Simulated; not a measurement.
## Zr2Rh: parallel and opposed starts

Does Zr2Rh prefer parallel or opposed moments?

Method: PBE; plane-wave spin-polarised DFT, collinear, default PAW files, self-consistent single point.

The database entry behind the starting cell has ideal inner coordinates that were not refined, so it need not match the best structure at ambient conditions.

**1. Starting point**

The structure is tetragonal, space group I4/mcm (No. 140). The conventional cell has a = 6.496 Å, b = 6.496 Å, c = 5.605 Å, α = 90.00°, β = 90.00°, γ = 90.00°. Zr has 4 Rh at 2.80 Å and 1 Zr at 3.06 Å nearest. Nearest to Rh lie 8 Zr at 2.80 Å and 2 Rh at 2.80 Å. Farther neighbours are not listed.

**2. Start 1: ferro ++**

The first start has every moment pointing the same way.

Contents of input.yaml:

```yaml
crystal:
  lattice:
    - [-3.248, 3.248, 2.8025]
    - [3.248, -3.248, 2.8025]
    - [3.248, 3.248, -2.8025]
  atoms:
    - { symbol: Zr, position: [0.6667, 0.1667, 0.8334] }
    - { symbol: Zr, position: [0.1667, 0.3333, 0.5] }
    - { symbol: Zr, position: [0.3333, 0.8333, 0.1666] }
    - { symbol: Zr, position: [0.8333, 0.6667, 0.5] }
    - { symbol: Rh, position: [0.25, 0.25, 0.0], spin: 1.0 }
    - { symbol: Rh, position: [0.75, 0.75, 0.0], spin: 1.0 }
magnetization:
  spin_polarized: true
kpoints:
  mp_grid: { grid: [10, 10, 10] }
hamiltonian:
  xc: pbe
scf:
  occupations: { method: fermi_dirac, width: 0.05 }
  lower_state_search: "off"
checkpoint:
  write: ground.run
  compress: false
  write_wavefunctions: false
  write_every: 100000
output:
  write_density: true
  write_potential: true
  elf: true
  volumetric_format: npy
```

Started as:

```console
$ dft run input.yaml --threads 4 --pin off --max-ram 8192MiB --backend cpu --events-out ev --progress --plain --runs-dir out
```

Numbers of over 12 decimals in the logs are rounded to 6 here.

The log of the run:

```text
Engine: dft, aarch64-unknown-linux-gnu
Pseudopotentials: kind: paw
Pseudopotential: Zr, paw, valence charge 12, recommended cutoff 420 eV (normal), Zr.paw
Pseudopotential: Rh, paw, valence charge 17, recommended cutoff 420 eV (normal), Rh.paw
Functional definition: PBE
  parameter kappa = 0.804
  parameter beta = 0.066725
  exchange = pbe_x(kappa = kappa, mu = beta*pi^2/3)
  correlation = pbe_c(beta = beta)
Crystal: 6 atoms, lattice volume = 118.260 Å³
Basis set: ecut = 420 eV, 2265 PW (Γ)
Bands: 51, of which v1, the nominal top of the filled ones, is band 41 counted from 1 (40 counted from 0)
Symmetry: 16 space group operations
Space group: I4/mcm (ITA 140), of the structure as read, at distance tolerance 4.9e-5 Å
Magnetic group: BNS 140.541 (UNI 1201), of the structure as read, at distance tolerance 4.9e-5 Å
k-points: 102 of 1000
Non-local potential: Zr, projectors of the file, l = 0: 3, l = 1: 2, l = 2: 2, l = 3: 2
Non-local potential: Rh, projectors of the file, l = 0: 3, l = 1: 2, l = 2: 2, l = 3: 1
PAW form: soft (Blöchl's): semilocal exchange-correlation on the pseudo side does not see the compensation charge
PAW one-centre angular grid: Zr, 590 points (default); XC on 64 Gauss nodes
PAW one-centre angular grid: Rh, 590 points (default); XC on 64 Gauss nodes
Initial density: superposition of atomic densities (chi_scale 0.1, normalization cell, long waves kept (reshape's long-wave potential 0.00 eV rms))
Starting moments: Σ|m| = 2 μB on 2 of 6 sites
Initial wavefunctions: pseudopotential atomic-orbital guess
Functional: x = pbe(κ = 0.804, μ = 0.219515), c = pbe(β = 0.066725)
SCF iter   1: F=—  HF=-29554.918066 eV  |F-HF|=—  |Δ(HF+E_count)|=         —  Δρ=1.39e-1 (↑1.39e-1 ↓1.00e-1)  dr2=1.35e2  dr2_m=5.15e-1  M=0.805 μB ∫|m|=1.085 μB  β_m=0.30  ethr=3.10e-3  ⟨swp⟩=4.5  Hψ=31233  notcnv=0  defer=1
preconditioner: auto → Kerker (q_TF=auto, 2.567 Å⁻¹)  [metal: Δε(μ)=0.002 eV  Ē_g=3.775 eV  σ=0.050 eV  W_gap=0.01  n_scr=34 (ndim 8)  ℏωp=19.9 eV  f_vac=0.000  D(μ)=6.91/eV (n_scr^D=70)]
spin=Collinear: Kerker preconditioning applied to the charge; magnetization (m = ρ↑ − ρ↓) channel mixes plain (no charge-response kernel on spin).
SCF iter   2: F=—  HF=-29544.309180 eV  |F-HF|=—  |Δ(HF+E_count)|=    1.06e1  Δρ=3.77e-2 (↑1.62e-2 ↓3.77e-2)  dr2=1.70e0  dr2_m=5.12e-1  M=0.374 μB ∫|m|=0.453 μB  β_m=0.30  ethr=3.10e-3  ⟨swp⟩=4.0  Hψ=27750  notcnv=0  defer=286
SCF iter   3: F=—  HF=-29544.371597 eV  |F-HF|=—  |Δ(HF+E_count)|=   6.24e-2  Δρ=2.38e-2 (↑1.56e-2 ↓2.38e-2)  dr2=4.59e-1  dr2_m=2.88e-1  M=0.308 μB ∫|m|=0.385 μB  β_m=0.30  ethr=2.07e-3  ⟨swp⟩=2.2  Hψ=13236  notcnv=0  defer=258
SCF iter   4: F=—  HF=-29544.485291 eV  |F-HF|=—  |Δ(HF+E_count)|=   1.14e-1  Δρ=1.91e-2 (↑1.91e-2 ↓6.23e-3)  dr2=3.74e-1  dr2_m=1.64e-1  M=0.250 μB ∫|m|=0.328 μB  β_m=0.30  ethr=5.60e-4  ⟨swp⟩=2.4  Hψ=20435  notcnv=0  defer=273
SCF iter   5: F=—  HF=-29544.477164 eV  |F-HF|=—  |Δ(HF+E_count)|=   8.13e-3  Δρ=9.80e-3 (↑9.80e-3 ↓9.70e-3)  dr2=2.62e-3  dr2_m=1.01e-1  M=0.191 μB ∫|m|=0.258 μB  β_m=0.30  ethr=4.56e-4  ⟨swp⟩=2.0  Hψ=14355  notcnv=0  defer=279
SCF iter   6: F=—  HF=-29544.493981 eV  |F-HF|=—  |Δ(HF+E_count)|=   1.68e-2  Δρ=7.68e-3 (↑7.33e-3 ↓7.68e-3)  dr2=1.62e-3  dr2_m=6.04e-2  M=0.152 μB ∫|m|=0.211 μB  β_m=0.30  ethr=3.19e-6  ⟨swp⟩=2.0  Hψ=19077  notcnv=0  defer=278
Mixer restart at iter 6: flushing history
spin-set hold released at iteration 6 (site moments contracting): the magnetisation degrees of freedom join the quasi-Newton model from the next iteration; the mixer history was flushed
SCF iter   7: F=—  HF=-29544.502988 eV  |F-HF|=—  |Δ(HF+E_count)|=   9.01e-3  Δρ=5.91e-3 (↑5.91e-3 ↓5.71e-3)  dr2=7.14e-4  dr2_m=3.62e-2  M=0.121 μB ∫|m|=0.173 μB  β_m=0.65  ethr=1.98e-6  ⟨swp⟩=2.0  Hψ=15247  notcnv=0  defer=278
SCF iter   8: F=—  HF=-29544.517558 eV  |F-HF|=—  |Δ(HF+E_count)|=   1.46e-2  Δρ=1.28e-3 (↑6.10e-4 ↓1.28e-3)  dr2=6.29e-3  dr2_m=1.75e-4  M=0.017 μB ∫|m|=0.036 μB  β_m=0.52  ethr=8.71e-7  ⟨swp⟩=2.5  Hψ=20145  notcnv=0  defer=278
SCF iter   9: F=—  HF=-29544.516971 eV  |F-HF|=—  |Δ(HF+E_count)|=   5.87e-4  Δρ=2.47e-4 (↑2.47e-4 ↓2.38e-4)  dr2=1.22e-5  dr2_m=5.81e-5  M=0.012 μB ∫|m|=0.027 μB  β_m=0.76  ethr=8.71e-7  ⟨swp⟩=2.0  Hψ=17355  notcnv=0  defer=278
SCF iter  10: F=—  HF=-29544.517080 eV  |F-HF|=—  |Δ(HF+E_count)|=   1.09e-4  Δρ=1.37e-4 (↑9.44e-5 ↓1.37e-4)  dr2=1.68e-5  dr2_m=1.21e-5  M=0.008 μB ∫|m|=0.015 μB  β_m=0.88  ethr=1.49e-8  ⟨swp⟩=2.0  Hψ=18849  notcnv=0  defer=277
SCF iter  11: F=—  HF=-29544.517111 eV  |F-HF|=—  |Δ(HF+E_count)|=   3.10e-5  Δρ=2.27e-5 (↑2.27e-5 ↓2.17e-5)  dr2=7.97e-8  dr2_m=5.20e-7  M=0.004 μB ∫|m|=0.004 μB  β_m=0.94  ethr=1.22e-10  ⟨swp⟩=8.2  Hψ=45244  notcnv=0
SCF iter  12: F=—  HF=-29544.517113 eV  |F-HF|=—  |Δ(HF+E_count)|=   2.39e-6  Δρ=7.93e-6 (↑7.61e-6 ↓7.93e-6)  dr2=1.39e-7  dr2_m=4.27e-8  M=0.002 μB ∫|m|=0.002 μB  β_m=0.97  ethr=9.72e-11  ⟨swp⟩=4.0  Hψ=33593  notcnv=0
iter 13 did not close the SCF: its close was put off for a magnetic moment that had not settled (scf_convergence_deferred on its scf_iter line)
SCF iter  13: F=-29544.517114 eV  HF=-29544.517114 eV  |F-HF|=1.19e-8  |Δ(HF+E_count)|=   1.95e-7  Δρ=3.36e-6 (↑3.36e-6 ↓2.47e-6)  dr2=2.42e-8  dr2_m=5.85e-9  M=0.001 μB ∫|m|=0.001 μB  β_m=0.98  ethr=9.72e-11  ⟨swp⟩=1.0  Hψ=28661  notcnv=0
iter 14 did not close the SCF: its close was put off for a magnetic moment that had not settled (scf_convergence_deferred on its scf_iter line)
SCF iter  14: F=-29544.517114 eV  HF=-29544.517114 eV  |F-HF|=1.13e-9  |Δ(HF+E_count)|=   1.80e-8  Δρ=1.02e-6 (↑1.02e-6 ↓8.73e-7)  dr2=3.84e-10  dr2_m=9.24e-10  M=0.000 μB ∫|m|=0.000 μB  β_m=0.99  ethr=2.95e-11  ⟨swp⟩=1.0  Hψ=24831  notcnv=0
SCF iter  15: F=-29544.517114 eV  HF=-29544.517114 eV  |F-HF|=8.73e-11  |Δ(HF+E_count)|=   3.46e-9  Δρ=3.05e-7 (↑2.82e-7 ↓3.05e-7)  dr2=8.08e-11  dr2_m=7.78e-11  M=0.000 μB ∫|m|=0.000 μB  ethr=1.00e-12  ⟨swp⟩=1.0  Hψ=27570  notcnv=0
WARN: the starting moments were not kept: the SCF closed with an absolute magnetisation of 8.5e-5 μB, where they sum to 2 μB in size (2 sites). That is at most 0.1 of that sum. Measured as dr2_m measures the in/out step, that magnetisation stands 2.1e-10 eV from none, at or under the dr2_threshold of 1.0e-7 eV: it is no larger than a step whose dr2_m would equal this threshold. The system may hold no moment; this SCF [...]
SCF 1 converged in 15 iterations: F = -29544.517114 eV  dr2 = 8.08e-11
  greatest PAW one-centre occupation: 1.000 electrons in one spin orbital (limit 2), on the Rh atom at site 5 (counted from 0), in its partial waves of l = 0
SCF converged after 15 iterations
Magnetization: 0.0001 μB (41.0000 up, 41.0000 down)
Absolute magnetization: 0.0001 μB (∫|ρ↑−ρ↓|, with the PAW one-centre terms)
Spin contamination: 0.0000 ħ² per cell (⟨S²⟩ above its minimum at these occupations)
Per-site moments (μB) at R_I (Å): [(9.904109898143317e-6, 1.153811), (9.904109898482416e-6, 1.153811), (9.90410989845252e-6, 1.153811), (9.904109898332182e-6, 1.153811), (4.186511830955672e-7, 1.153811), (4.186511829846544e-7, 1.153811)]
Free energy (F): -29544.517114 eV
Harris-Foulkes:  -29544.517114 eV  (|F-HF|=8.73e-11)
Internal energy: -29544.448041 eV  (E = F + TS)
E sigma→0 (E₀):  -29544.482577 eV
Entropy (-TS):   -0.069073 eV (-11.512 meV/atom)
Fermi energy:    16.145756 eV
--- Per-component energies (eV) ---
  E_band       = -659.964999
  E_kinetic    = 2482.545830
  E_local      = -6981.076359  (includes V_loc(G=0)·N_el)
  E_nonlocal   = 1029.518759
  E_hartree    = 2498.925054
  E_xc         = -1092.799162
  E_vxc        = -1323.974799  (∫ρ·V_xc dr)
  E_paw        = -18990.250689  (= ΣΔE_a)
  E_vpaw       = -864.831125  (= ΣTr[D̂ρ^β])
  E_aug_tail   = 0.001865  (compensation charges beyond the density's cutoff)
  E_ewald      = -8491.313339
  E_smearing   = -0.069073  (= −TS)
  E_closure    = 0.000000  (closes the sum)
  Σ components = -29544.517114   (vs F -29544.517114, Δ=0.00e0)
--- Band table (eV; the first three rows and the last of 204) ---
  k-point 0 ↑: bands = [... 37 lower, 15.4310, 15.6142, 16.5319, 16.5912, 16.5912, 16.6500, 16.6500, 17.3135, ... 6 higher]
  k-point 1 ↑: bands = [... 37 lower, 15.5574, 15.5613, 16.4594, 16.4806, 16.5145, 16.5676, 16.6544, 17.3494, ... 6 higher]
  k-point 2 ↑: bands = [... 37 lower, 15.4437, 15.7816, 16.2279, 16.3122, 16.3274, 16.5144, 16.6743, 17.3214, ... 6 higher]
  k-point 101 ↓: bands = [... 37 lower, 14.4358, 15.8267, 15.9244, 15.9398, 15.9398, 16.1224, 17.7414, 17.7414, ... 6 higher]
```

Run time: 30 s. Hardware: 4 threads of Arm Neoverse V2, shared host; peak memory 1 GiB.

The site moment vanishes on all atoms.

The run ends non-magnetic by the rule used here (no moment over 0.15 μB; the largest is 0.000).

Valence density in the ab plane of the conventional cell at fractional z = 0.000, with atoms of Zr within 0.2 Å of it. It is the smooth field of the valence electrons, not physical close to the nuclei.

Values in e/Å³, 10 rows by 16 columns, each cell a mean:
```
0.3 0.3 0.2 0.2 0.2 0.2 0.2 0.2 0.4 1.2 2.3 2.1 0.9 0.3 0.3 0.3
0.2 0.3 0.5 0.4 0.2 0.2 0.1 0.2 0.8 3.0 3.7 3.8 2.3 0.5 0.2 0.2
0.5 2.0 3.3 3.2 1.5 0.3 0.2 0.2 0.4 1.4 2.6 2.4 1.0 0.3 0.1 0.2
0.7 2.9 3.7 3.8 2.1 0.5 0.2 0.2 0.2 0.3 0.3 0.3 0.2 0.1 0.1 0.2
0.3 0.7 1.4 1.3 0.5 0.3 0.3 0.3 0.3 0.3 0.2 0.2 0.2 0.2 0.2 0.2
0.2 0.2 0.2 0.2 0.2 0.2 0.2 0.3 0.3 0.3 0.3 0.5 1.7 2.4 1.7 0.6
0.3 0.1 0.1 0.2 0.4 0.5 0.4 0.3 0.2 0.2 0.3 1.3 3.7 3.5 3.8 1.5
0.2 0.2 0.2 0.8 2.7 3.3 2.7 1.0 0.2 0.1 0.2 0.6 1.9 2.7 2.0 0.7
0.2 0.2 0.3 1.2 3.5 3.6 3.6 1.4 0.3 0.1 0.1 0.2 0.2 0.3 0.3 0.2
0.3 0.3 0.2 0.3 1.0 1.5 1.0 0.4 0.2 0.2 0.2 0.2 0.2 0.2 0.3 0.3
```
Columns run along a (6.5 Å), rows up along b (6.5 Å), edges of the conventional cell, whose origin can differ from the input's. Atoms in or near the plane, at fractional coordinates: Zr at (0.17, 0.67), Zr at (0.33, 0.17), Zr at (0.83, 0.33), Zr at (0.67, 0.83).

ELF in the ab plane of the conventional cell at fractional z = 0.000, with atoms of Zr within 0.2 Å of it. It is the smooth field of the valence electrons, not physical close to the nuclei.

Values, 10 rows by 16 columns, each cell a mean:
```
0.35 0.36 0.33 0.24 0.18 0.23 0.29 0.24 0.26 0.53 0.66 0.64 0.38 0.20 0.33 0.36
0.25 0.23 0.26 0.26 0.21 0.29 0.35 0.18 0.41 0.74 0.38 0.49 0.70 0.25 0.23 0.32
0.26 0.64 0.64 0.70 0.61 0.22 0.21 0.18 0.20 0.52 0.66 0.67 0.50 0.21 0.22 0.16
0.39 0.74 0.45 0.55 0.66 0.25 0.26 0.36 0.31 0.24 0.21 0.19 0.21 0.33 0.38 0.21
0.22 0.39 0.54 0.50 0.27 0.22 0.35 0.35 0.34 0.37 0.35 0.22 0.16 0.20 0.24 0.23
0.21 0.28 0.26 0.19 0.20 0.30 0.36 0.36 0.35 0.36 0.24 0.27 0.57 0.67 0.61 0.35
0.18 0.29 0.34 0.23 0.24 0.27 0.23 0.22 0.31 0.30 0.18 0.53 0.66 0.31 0.66 0.62
0.15 0.22 0.18 0.44 0.71 0.63 0.70 0.43 0.14 0.22 0.19 0.35 0.66 0.67 0.60 0.33
0.35 0.32 0.18 0.50 0.69 0.40 0.67 0.60 0.20 0.31 0.38 0.24 0.18 0.20 0.23 0.27
0.34 0.36 0.27 0.20 0.42 0.54 0.48 0.28 0.21 0.24 0.22 0.16 0.18 0.31 0.37 0.35
```
Columns run along a (6.5 Å), rows up along b (6.5 Å), edges of the conventional cell, whose origin can differ from the input's. Atoms in or near the plane, at fractional coordinates: Zr at (0.17, 0.67), Zr at (0.33, 0.17), Zr at (0.83, 0.33), Zr at (0.67, 0.83).

**3. Order 2, typed as antiferro +−**

Opposed moments come next; the k mesh has the same density, so that energies compare.

input.yaml: that of step 2 with these lines changed.

```diff
@@ -11,3 +11,3 @@
     - { symbol: Rh, position: [0.25, 0.25, 0.0], spin: 1.0 }
-    - { symbol: Rh, position: [0.75, 0.75, 0.0], spin: 1.0 }
+    - { symbol: Rh, position: [0.75, 0.75, 0.0], spin: -1.0 }
 magnetization:
@@ -26,6 +26 @@
   write_every: 100000
-output:
-  write_density: true
-  write_potential: true
-  elf: true
-  volumetric_format: npy
```

The log of the run:

```text
[...]
Crystal: 6 atoms, lattice volume = 118.260 Å³
Basis set: ecut = 420 eV, 2265 PW (Γ)
Bands: 51, of which v1, the nominal top of the filled ones, is band 41 counted from 1 (40 counted from 0)
Symmetry: 8 space group operations
[...]
k-points: 102 of 1000 (time reversal used)
[...]
Starting moments: Σ|m| = 2 μB on 2 of 6 sites
Starting magnetic order: antiferromagnet; an inversion exchanges its spin sublattices: spin-degenerate at every k-point
[...]
SCF iter   1: F=—  HF=-29554.916116 eV  |F-HF|=—  |Δ(HF+E_count)|=         —  Δρ=1.21e-1 (↑1.21e-1 ↓1.21e-1)  dr2=1.36e2  dr2_m=5.31e-1  M=0.000 μB ∫|m|=0.998 μB  β_m=0.30  ethr=3.10e-3  ⟨swp⟩=4.5  Hψ=31177  notcnv=0  defer=8
[...]
SCF iter  14: F=-29544.517114 eV  HF=-29544.517114 eV  |F-HF|=1.86e-10  |Δ(HF+E_count)|=  4.07e-10  Δρ=1.86e-7 (↑1.86e-7 ↓1.81e-7)  dr2=2.11e-10  dr2_m=6.10e-12  M=0.000 μB ∫|m|=0.000 μB  ethr=5.02e-12  ⟨swp⟩=1.0  Hψ=24706  notcnv=0
[...]
SCF 1 converged in 14 iterations: F = -29544.517114 eV  dr2 = 2.11e-10
[...]
SCF converged after 14 iterations
Magnetization: 0.0000 μB (41.0000 up, 41.0000 down)
Absolute magnetization: 0.0000 μB (∫|ρ↑−ρ↓|, with the PAW one-centre terms)
[...]
Per-site moments (μB) at R_I (Å): [(2.131023048033185e-8, 1.153811), (2.1310230531505003e-8, 1.153811), (2.131023018753069e-8, 1.153811), (2.131023036860021e-8, 1.153811), (1.9164746284739633e-7, 1.153811), (-1.910954941261051e-7, 1.153811)]
Free energy (F): -29544.517114 eV
[...]
Internal energy: -29544.448041 eV  (E = F + TS)
E sigma→0 (E₀):  -29544.482577 eV
Entropy (-TS):   -0.069073 eV (-11.512 meV/atom)
Fermi energy:    16.145755 eV
[...]
```

Elapsed: 41 s, on 4 threads; peak memory 1 GiB.

The site moment vanishes on all atoms.

The run ends non-magnetic by the rule used here (no moment over 0.15 μB; the largest is 0.000).

**4. Results**

```yaml
lowest_state_found: non-magnetic
starts_that_kept_a_moment: 0 of 2
```

**Reading.** None of the 2 starts keeps a moment, so these runs find no magnetism at this level; orders in larger cells may still exist. The runs' energies spread over under 0.001 meV an atom.

**Limits.** Only free energies at a smearing of 0.05 eV are compared; with states at the Fermi level the differences shift at zero width. Only 1 distinct collinear end states were compared; further patterns, canted and longer-period orders are not in the ranking. The cell is a database entry; whether it is the phase that this substance takes at low temperature was not checked, so the results belong to this structure alone. The program's own search for lower states was off in the run that this rests on.

[Logs and program files are shortened in this print: banners, set-up blocks, solver, clock and traceback lines can be left out without a mark of their own.]

[Logs are printed without paths, hosts, clocks, repeated set-up lines and the standing remarks that a program may print on its own settings, such as how far it seeks lower states.]

[Hosts, paths, dates, database ids (printed as entryN), source tags and the programs' standing remarks are cut or masked in the printed files.]

[Where a cell is said to come from a database of computed structures, the database is the Materials Project.]
